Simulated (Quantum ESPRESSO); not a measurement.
# PtSe2 (Sudovikovite): phonons by level of theory, part 2 of 4

Wanted: the same phonon run on PtSe2 (Sudovikovite) at several levels.

Quantum ESPRESSO 7.5; DFT LDA, scalar-relativistic, plane waves, GBRV ultrasoft pseudopotentials.

So far. Step 2 (A probe with smearing): No gap opens on this mesh, so smearing is kept; the start stands at -0.81 GPa. Step 4 (Ground state): The cell stands at -0.25 GPa, close enough for stiff modes, while soft ones can move.

The database entry behind the starting cell has ideal inner coordinates that were not refined, so it need not match the best structure at ambient conditions.

## (5) Linear response at Γ

At q = 0 one unit cell holds all displacements; symmetry groups them into irreducible representations that are solved one by one. With smeared occupations no response to a homogeneous field can be asked.

Input file ph.in:

```
phonons
&INPUTPH
  prefix       = 'x'
  outdir       = './tmp'
  fildyn       = 'g.dyn'
  tr2_ph       = 1.0d-18
  alpha_mix(1) = 0.4
  nmix_ph      = 8
/
0.000000000000 0.000000000000 0.000000000000
```

Command:

```console
OMP_NUM_THREADS=1 mpirun -n 8 ph.x -nk 8 -in ph.in > ph.out
```

Log:

```text
[banners, grids, parts of the stress and lines that vanish by symmetry left out]
[banner, memory and clock lines left out]
Program PHONON v.7.5

     ./tmp/x.save/

     IMPORTANT: XC functional enforced from input :
     Exchange-correlation= PZ
                           (   1   1   0   0   0   0   0)
     Any further DFT definition will be discarded
     Please, verify this is what you really want

     G-vector sticks info

     negative rho (up, down):  1.674E-01 0.000E+00
     Reading collected, re-writing distributed wavefunctions in ./tmp/

     Number and degeneracy of irreps per q-point
       N         xq(1)         xq(2)         xq(3)   N irreps
       1   0.000000000   0.000000000   0.000000000       6
        1   2   1   1   2   2

     Calculation of q =    0.0000000   0.0000000   0.0000000

     phonons

     bravais-lattice index     =            4
     lattice parameter (alat)  =       7.0689  a.u.
     unit-cell volume          =     388.5665 (a.u.)^3
     number of atoms/cell      =            3
     number of atomic types    =            2
     kinetic-energy cut-off    =      40.0000  Ry
     charge density cut-off    =     240.0000  Ry
     convergence threshold     =      1.0E-18
     beta                      =       0.4000
     number of iterations used =            8
     Exchange-correlation= PZ
                           (   1   1   0   0   0   0   0)

     celldm(1)=    7.06887  celldm(2)=    0.00000  celldm(3)=    1.27023
     celldm(4)=    0.00000  celldm(5)=    0.00000  celldm(6)=    0.00000

     crystal axes: (cart. coord. in units of alat)
               a(1) = (  1.0000  0.0000  0.0000 )
               a(2) = ( -0.5000  0.8660  0.0000 )
               a(3) = (  0.0000  0.0000  1.2702 )

     reciprocal axes: (cart. coord. in units 2 pi/alat)
               b(1) = (  1.0000  0.5774 -0.0000 )
               b(2) = (  0.0000  1.1547  0.0000 )
               b(3) = (  0.0000 -0.0000  0.7873 )

     Atoms inside the unit cell:

     Cartesian axes

     site n.  atom      mass           positions (alat units)
        1  Pt    195.0840   tau(    1) = (    0.00000    0.00000    0.00000  )
        2  Se     78.9710   tau(    2) = (   -0.00000    0.57735    0.33687  )
        3  Se     78.9710   tau(    3) = (    0.50000    0.28868    0.93336  )

     Computing dynamical matrix for
                    q = (   0.0000000   0.0000000   0.0000000 )

     13 Sym.Ops. (with q -> -q+G )

     G cutoff =  303.7750  (  24387 G-vectors)     FFT grid: ( 36, 36, 45)
     G cutoff =  202.5167  (  13303 G-vectors)  smooth grid: ( 30, 30, 40)

     number of k points=   131  Marzari-Vanderbilt smearing, width (Ry)=  0.0200

     PseudoPot. # 1 for Pt read from file:
     ./pseudo/Pt.upf
     Pseudo is Ultrasoft + core correction, Zval = 16.0
     Using radial grid of  985 points,  6 beta functions with:
                l(1) =   0
                l(2) =   0
                l(3) =   1
                l(4) =   1
                l(5) =   2
                l(6) =   2
     Q(r) pseudized with  8 coefficients,  rinner =    1.300   1.300   1.300
                                                       1.300   1.300

     PseudoPot. # 2 for Se read from file:
     ./pseudo/Se.upf
     Pseudo is Ultrasoft + core correction, Zval =  6.0
     Using radial grid of  877 points,  6 beta functions with:
                l(1) =   0
                l(2) =   0
                l(3) =   1
                l(4) =   1
                l(5) =   2
                l(6) =   2
     Q(r) pseudized with  8 coefficients,  rinner =    1.300   1.300   1.300
                                                       1.300   1.300

     Mode symmetry, D_3d (-3m)  point group:

     Atomic displacements:
     There are    6 irreducible representations

     Representation     1      1 modes -  To be done

     Representation     2      2 modes -  To be done

     Representation     3      1 modes -  To be done

     Representation     4      1 modes -  To be done

     Representation     5      2 modes -  To be done

     Representation     6      2 modes -  To be done

     Alpha used in Ewald sum =   2.3000

     negative rho (up, down):  1.674E-01 0.000E+00

     Representation #   1 mode #   1

     Self-consistent Calculation

     Pert. #  1: Fermi energy shift (Ry) =    -8.1702E-02    -2.0680E-25

      iter #   1   av.it.:   7.0
      thresh= 1.000E-02 alpha_mix =  0.400 |ddv_scf|^2 =  1.460E-05

     Pert. #  1: Fermi energy shift (Ry) =     1.7663E-01    -1.0340E-25

      iter #   2   av.it.:  14.0
      thresh= 3.821E-04 alpha_mix =  0.400 |ddv_scf|^2 =  6.030E-06

     Pert. #  1: Fermi energy shift (Ry) =     1.0570E-02    -1.2925E-26

      iter #   3   av.it.:  13.6
      thresh= 2.456E-04 alpha_mix =  0.400 |ddv_scf|^2 =  5.658E-07

     Pert. #  1: Fermi energy shift (Ry) =     4.4973E-02    -1.9387E-26

      iter #   4   av.it.:  13.8
      thresh= 7.522E-05 alpha_mix =  0.400 |ddv_scf|^2 =  1.332E-08

     Pert. #  1: Fermi energy shift (Ry) =     4.3363E-02    -2.4234E-27

      iter #   5   av.it.:  14.6
      thresh= 1.154E-05 alpha_mix =  0.400 |ddv_scf|^2 =  1.499E-10

     Pert. #  1: Fermi energy shift (Ry) =     4.1990E-02    -1.9387E-26

      iter #   6   av.it.:  14.9
      thresh= 1.224E-06 alpha_mix =  0.400 |ddv_scf|^2 =  1.387E-11

     Pert. #  1: Fermi energy shift (Ry) =     4.1502E-02    -1.9387E-26

      iter #   7   av.it.:  15.2
      thresh= 3.724E-07 alpha_mix =  0.400 |ddv_scf|^2 =  1.450E-13

     Pert. #  1: Fermi energy shift (Ry) =     4.1559E-02    -1.9387E-26

      iter #   8   av.it.:  15.5
      thresh= 3.808E-08 alpha_mix =  0.400 |ddv_scf|^2 =  2.028E-15

     Pert. #  1: Fermi energy shift (Ry) =     4.1562E-02    -1.9387E-26

      iter #   9   av.it.:  14.6
      thresh= 4.503E-09 alpha_mix =  0.400 |ddv_scf|^2 =  1.392E-16

     Pert. #  1: Fermi energy shift (Ry) =     4.1562E-02    -1.9387E-26

      iter #  10   av.it.:  14.7
      thresh= 1.180E-09 alpha_mix =  0.400 |ddv_scf|^2 =  7.642E-18

     Pert. #  1: Fermi energy shift (Ry) =     4.1562E-02    -1.9387E-26

      iter #  11   av.it.:  15.2
      thresh= 2.764E-10 alpha_mix =  0.400 |ddv_scf|^2 =  9.022E-20

     End of self-consistent calculation

     Convergence has been achieved

     Representation #   2 modes #   2   3

     Self-consistent Calculation
      iter #   1   av.it.:   6.1
      thresh= 1.000E-02 alpha_mix =  0.400 |ddv_scf|^2 =  1.690E-07
      iter #   2   av.it.:  14.9
      thresh= 4.111E-05 alpha_mix =  0.400 |ddv_scf|^2 =  2.959E-08
      iter #   3   av.it.:  15.2
      thresh= 1.720E-05 alpha_mix =  0.400 |ddv_scf|^2 =  2.335E-09
[...]
End of self-consistent calculation

     Convergence has been achieved

     Representation #   3 mode #   4

     Self-consistent Calculation
[...]
End of self-consistent calculation

     Convergence has been achieved

     Representation #   4 mode #   5

     Self-consistent Calculation
[...]
End of self-consistent calculation

     Convergence has been achieved

     Representation #   5 modes #   6   7

     Self-consistent Calculation
[...]
End of self-consistent calculation

     Convergence has been achieved

     Representation #   6 modes #   8   9

     Self-consistent Calculation
[...]
iter #   4   av.it.:  16.0
      thresh= 9.594E-06 alpha_mix =  0.400 |ddv_scf|^2 =  2.683E-10
      iter #   5   av.it.:  16.0
      thresh= 1.638E-06 alpha_mix =  0.400 |ddv_scf|^2 =  4.110E-12
      iter #   6   av.it.:  15.9
      thresh= 2.027E-07 alpha_mix =  0.400 |ddv_scf|^2 =  5.593E-13
      iter #   7   av.it.:  16.3
      thresh= 7.478E-08 alpha_mix =  0.400 |ddv_scf|^2 =  3.933E-15
      iter #   8   av.it.:  16.8
      thresh= 6.271E-09 alpha_mix =  0.400 |ddv_scf|^2 =  1.231E-16
      iter #   9   av.it.:  15.6
      thresh= 1.109E-09 alpha_mix =  0.400 |ddv_scf|^2 =  1.482E-17
      iter #  10   av.it.:  16.3
      thresh= 3.850E-10 alpha_mix =  0.400 |ddv_scf|^2 =  1.150E-19

     End of self-consistent calculation

     Convergence has been achieved

     Number of q in the star =    1
     List of q in the star:
          1   0.000000000   0.000000000   0.000000000

     Diagonalizing the dynamical matrix

     q = (    0.000000000   0.000000000   0.000000000 )

 **************************************************************************
     freq (    1) =      -0.186962 [THz] =      -6.236372 [cm-1]
     freq (    2) =      -0.186962 [THz] =      -6.236372 [cm-1]
     freq (    3) =      -0.155094 [THz] =      -5.173377 [cm-1]
     freq (    4) =       4.885619 [THz] =     162.966712 [cm-1]
     freq (    5) =       4.885619 [THz] =     162.966712 [cm-1]
     freq (    6) =       6.207328 [THz] =     207.054191 [cm-1]
     freq (    7) =       6.545689 [THz] =     218.340684 [cm-1]
     freq (    8) =       6.545689 [THz] =     218.340684 [cm-1]
     freq (    9) =       6.600234 [THz] =     220.160098 [cm-1]
 **************************************************************************

     Mode symmetry, D_3d (-3m)  point group:

     freq (   1-   2) =         -6.2  [cm-1]   --> E_u  L_3'       I
     freq (   3-   3) =         -5.2  [cm-1]   --> A_2u L_2'       I
     freq (   4-   5) =        163.0  [cm-1]   --> E_g  L_3        R
     freq (   6-   6) =        207.1  [cm-1]   --> A_1g L_1        R
     freq (   7-   8) =        218.3  [cm-1]   --> E_u  L_3'       I
     freq (   9-   9) =        220.2  [cm-1]   --> A_2u L_2'       I
```

Elapsed: 5.2 min, on 8 MPI ranks of Arm Neoverse V2, shared host; 42 min of CPU time.

Numbers from this step:

```
largest acoustic frequency at the zone centre before the sum rule : -6.24 cm⁻¹
highest optical zone-centre mode (no LO-TO term)                  : 220.2 cm⁻¹
lowest optical zone-centre mode                                   : 163.0 cm⁻¹
```

The acoustic modes at Γ come out as far as 6.2 cm⁻¹ from zero, where they should vanish, a small numerical error.

## (6) Modes with the sum rule

A rigid shift of the crystal must cost nothing, but grids and finite bases break this; the acoustic sum rule is imposed before the matrix is diagonalised again.

Input file dynmat.in:

```
&INPUT
  fildyn = 'g.dyn'
  asr    = 'crystal'
  fileig = 'dynmat.eig'
/
```

Command:

```console
dynmat.x -in dynmat.in > dynmat.out
```

Log:

```text
[banner, memory and clock lines left out]
Program DYNMAT v.7.5

     Reading Dynamical Matrix from file g.dyn
     ...Force constants read
     ...epsilon and Z* not read (not found on file)
     Acoustic Sum Rule: || Z*(ASR) - Z*(orig)|| =    0.000000E+00
     Acoustic Sum Rule: ||dyn(ASR) - dyn(orig)||=    5.678709E-04
     A direction for q was not specified:TO-LO splitting will be absent

     Polarizability (A^3 units)
     multiply by 1.000000 for Clausius-Mossotti correction
         0.000000    0.000000    0.000000
         0.000000    0.000000    0.000000
         0.000000    0.000000    0.000000

     IR activities are in (D/A)^2/amu units

# mode   [cm-1]    [THz]      IR
    1     -0.00   -0.0000    0.0000
    2      0.00    0.0000    0.0000
    3      0.00    0.0000    0.0000
    4    162.97    4.8856    0.0000
    5    162.97    4.8856    0.0000
    6    207.05    6.2073    0.0000
    7    218.34    6.5457    0.0000
    8    218.34    6.5457    0.0000
    9    220.17    6.6005    0.0000

[end of the log left out, with the tail of the file of modes that dynmat.x writes under the same name]
```

Elapsed: 0.47 s, on 1 thread.

Unit eigenvectors of the mass-weighted matrix after the sum rule; no LO-TO term. The modes at Γ (shares of kinetic energy by element, %):

| mode | frequency (cm⁻¹) | Pt % | Se % |
| --- | --- | --- | --- |
| 1 | 0.0 | 55 | 45 |
| 2 | 0.0 | 55 | 45 |
| 3 | 0.0 | 55 | 45 |
| 4 | 163.0 | 0 | 100 |
| 5 | 163.0 | 0 | 100 |
| 6 | 207.0 | 0 | 100 |
| 7 | 218.3 | 45 | 55 |
| 8 | 218.3 | 45 | 55 |
| 9 | 220.2 | 45 | 55 |

Displacements in mode 5 (163.0 cm⁻¹), the largest set to 1:
```
Pt1  0.00  0.00  0.00
Se2  1.00  0.24  0.00
Se3 -1.00 -0.24  0.00
```

Displacements in mode 8 (218.3 cm⁻¹), the largest set to 1:
```
Pt1  0.81  0.15  0.00
Se2 -1.00 -0.19  0.00
Se3 -1.00 -0.19  0.00
```

The rule moves no optical mode by more than 0.1 cm⁻¹.

## (7) Relaxation, PBE, GBRV ultrasoft

Each level has its own equilibrium cell, and frequencies belong to that cell.

The potential files change with the level, under the same file names as before.

This step: DFT PBE, scalar-relativistic, plane waves, GBRV ultrasoft pseudopotentials (Quantum ESPRESSO 7.5).

Input file relax.in:

```
&CONTROL
  calculation   = 'vc-relax'
  prefix        = 'x'
  outdir        = './tmp'
  pseudo_dir    = './pseudo'
  tprnfor       = .true.
  tstress       = .true.
  forc_conv_thr = 2.0d-05
  etot_conv_thr = 1.0d-07
  nstep         = 40
/
&SYSTEM
  ibrav       = 4
  celldm(1)   = 7.0688748
  celldm(3)   = 1.27023437
  nat         = 3
  ntyp        = 2
  ecutwfc     = 48
  ecutrho     = 288.0
  occupations = 'smearing'
  smearing    = 'mv'
  degauss     = 0.02
/
&ELECTRONS
  conv_thr         = 1.0d-11
  mixing_beta      = 0.7
  electron_maxstep = 100
/
&IONS
/
&CELL
  press_conv_thr = 0.2
/
ATOMIC_SPECIES
 Pt    195.0840  Pt.upf
 Se     78.9710  Se.upf
ATOMIC_POSITIONS crystal
 Pt     0.000000000   0.000000000   0.000000000
 Se     0.333333333   0.666666667   0.265205920
 Se     0.666666667   0.333333333   0.734794080
K_POINTS automatic
 12 12 8 0 0 0
```

Command:

```console
OMP_NUM_THREADS=1 mpirun -n 8 pw.x -nk 8 -in relax.in > relax.out
```

Log:

```text
[banners, grids, parts of the stress and lines that vanish by symmetry left out]
[banner, memory and clock lines left out]
Program PWSCF v.7.5

[...]
kinetic-energy cutoff     =      48.0000  Ry
     charge density cutoff     =     288.0000  Ry
     scf convergence threshold =      1.0E-11
[...]
energy convergence thresh.=      1.0E-07
     force convergence thresh. =      2.0E-05
     press convergence thresh. =      2.0E-01
     Exchange-correlation= SLA  PW   PBE  PBE
                           (   1   4   3   4   0   0   0)
[...]
12 Sym. Ops., with inversion, found
[...]
number of k points=   131  Marzari-Vanderbilt smearing, width (Ry)=  0.0200
[...]
End of self-consistent calculation
[...]
the Fermi energy is    12.0996 ev
!    total energy              =    -297.97612253 Ry
[...]
press convergence thresh. =      2.0E-01
     Exchange-correlation= SLA  PW   PBE  PBE
                           (   1   4   3   4   0   0   0)
[...]
12 Sym. Ops., with inversion, found
[...]
number of k points=   131  Marzari-Vanderbilt smearing, width (Ry)=  0.0200
[...]
c_bands:  1 eigenvalues not converged
[...]
End of self-consistent calculation
[...]
the Fermi energy is     8.4313 ev
!    total energy              =    -297.98753931 Ry
[...]
convergence has been achieved in  13 iterations
[...]
atom    1 type  1   force =     0.00000000    0.00000000    0.00000000
     atom    2 type  2   force =     0.00000000   -0.00000000   -0.00007285
     atom    3 type  2   force =    -0.00000000   -0.00000000    0.00007285
     Total force =     0.000103     Total SCF correction =     0.000000
[...]
total   stress  (Ry/bohr**3)                   (kbar)     P=        0.88
[...]
XML data file, charge density, pseudopotentials, collected wavefunctions
```

Run time: 2.9 min. Hardware: 8 MPI ranks; 23 min of CPU time.

The steps of the relaxation:

| step | energy less that of the first step (eV) | largest force (eV/Å) | pressure (GPa) | volume (Å³) |
| --- | --- | --- | --- | --- |
| 1 | 0.0000 | 0.3273 | 8.20 | 57.58 |
| 2 | -0.0757 | 0.1856 | 1.88 | 60.02 |
| 3 | -0.0845 | 0.2668 | 0.44 | 60.86 |
| 4 | -0.0933 | 0.2768 | -0.59 | 61.80 |
| 5 | -0.1043 | 0.2080 | -1.12 | 62.88 |
| 6 | -0.1160 | 0.0412 | -0.88 | 64.11 |
| 7 | -0.1213 | 0.0876 | -0.22 | 64.76 |
| 8 | -0.1247 | 0.1449 | 0.29 | 65.17 |
| 9 | -0.1291 | 0.1550 | 0.73 | 65.76 |
| 10 | -0.1334 | 0.0938 | 0.82 | 66.68 |
| 11 | -0.1358 | 0.0213 | 0.57 | 67.76 |
| 12 | -0.1377 | 0.0226 | 0.30 | 69.35 |
| 13 | -0.1389 | 0.0164 | 0.15 | 71.29 |
| 14 | -0.1391 | 0.0158 | -0.05 | 71.30 |
| 15 | -0.1392 | 0.0036 | -0.02 | 71.40 |
| 16 | -0.1392 | 0.0002 | 0.00 | 71.37 |
| 17 | -0.1392 | 0.0000 | 0.00 | 71.37 |
| 18 | -0.1553 | 0.0019 | 0.09 | 71.37 |

| cell as run | before | after | change |
| --- | --- | --- | --- |
| a (Å) | 3.741 | 3.761 | +0.5 % |
| b (Å) | 3.741 | 3.761 | +0.5 % |
| c (Å) | 4.752 | 5.825 | +22.6 % |
| volume (Å³/atom) | 19.19 | 23.79 | +23.9 % |

The atoms that moved most (Å, as changes of fractional coordinates times the final cell):

| atom | dx | dy | dz | length |
| --- | --- | --- | --- | --- |
| Se2 | 0.000 | 0.000 | -0.246 | 0.246 |
| Se3 | 0.000 | 0.000 | 0.246 | 0.246 |

Final coordinates:

```
CELL_PARAMETERS angstrom
3.76126 0.00000 0.00000
-1.88063 3.25735 0.00000
0.00000 0.00000 5.82526
ATOMIC_POSITIONS crystal
Pt 0.00000 0.00000 0.00000
Se 0.33333 0.66667 0.22305
Se 0.66667 0.33333 0.77695
```

Read from the output:

```yaml
volume_per_atom: 23.79 Å³
pressure: 0.08800 GPa
```

The volume changes by +23.9 % from the cell with which this run began.

## (8) Ground state, PBE, GBRV ultrasoft

Input file scf.in:

```
&CONTROL
  calculation = 'scf'
  prefix      = 'x'
  outdir      = './tmp'
  pseudo_dir  = './pseudo'
  tprnfor     = .true.
  tstress     = .true.
/
&SYSTEM
  ibrav       = 4
  celldm(1)   = 7.10774968
  celldm(3)   = 1.5487538
  nat         = 3
  ntyp        = 2
  ecutwfc     = 40.0
  ecutrho     = 240.0
  occupations = 'smearing'
  smearing    = 'mv'
  degauss     = 0.02
/
&ELECTRONS
  conv_thr         = 1.0d-12
  mixing_beta      = 0.7
  electron_maxstep = 100
/
ATOMIC_SPECIES
 Pt    195.0840  Pt.upf
 Se     78.9710  Se.upf
ATOMIC_POSITIONS crystal
 Pt     0.000000000   0.000000000   0.000000000
 Se     0.333333333   0.666666667   0.223045652
 Se     0.666666667   0.333333333   0.776954348
K_POINTS automatic
 12 12 8 0 0 0
```

Command:

```console
OMP_NUM_THREADS=1 mpirun -n 8 pw.x -nk 8 -in scf.in > scf.out
```

Log:

```text
[banners, grids, parts of the stress and lines that vanish by symmetry left out]
[banner, memory and clock lines left out]
Program PWSCF v.7.5

[...]
kinetic-energy cutoff     =      40.0000  Ry
     charge density cutoff     =     240.0000  Ry
     scf convergence threshold =      1.0E-12
[...]
Exchange-correlation= SLA  PW   PBE  PBE
                           (   1   4   3   4   0   0   0)
[...]
12 Sym. Ops., with inversion, found
[...]
number of k points=   131  Marzari-Vanderbilt smearing, width (Ry)=  0.0200
[...]
End of self-consistent calculation
[...]
the Fermi energy is     8.4316 ev
!    total energy              =    -297.98607938 Ry
[...]
convergence has been achieved in  12 iterations
[...]
atom    1 type  1   force =     0.00000000   -0.00000000    0.00000000
     atom    2 type  2   force =    -0.00000000   -0.00000000    0.00002318
     atom    3 type  2   force =     0.00000000   -0.00000000   -0.00002318
     Total force =     0.000033     Total SCF correction =     0.000000
[...]
total   stress  (Ry/bohr**3)                   (kbar)     P=       -1.19
[...]
XML data file, charge density, pseudopotentials, collected wavefunctions
```

Run time: 16 s. Hardware: 8 MPI ranks.

Numbers from this step:

```yaml
pressure: -0.119 GPa
```

(Continued in part 3 of 4.)

[Host names and launcher messages were left out of these logs when they were recorded.]

[Logs are printed without paths, hosts, clocks, repeated set-up lines and the standing remarks that a program may print on its own settings, such as how far it seeks lower states.]

[Hosts, paths, dates, database ids (printed as entryN), source tags and the programs' standing remarks are cut or masked in the printed files.]
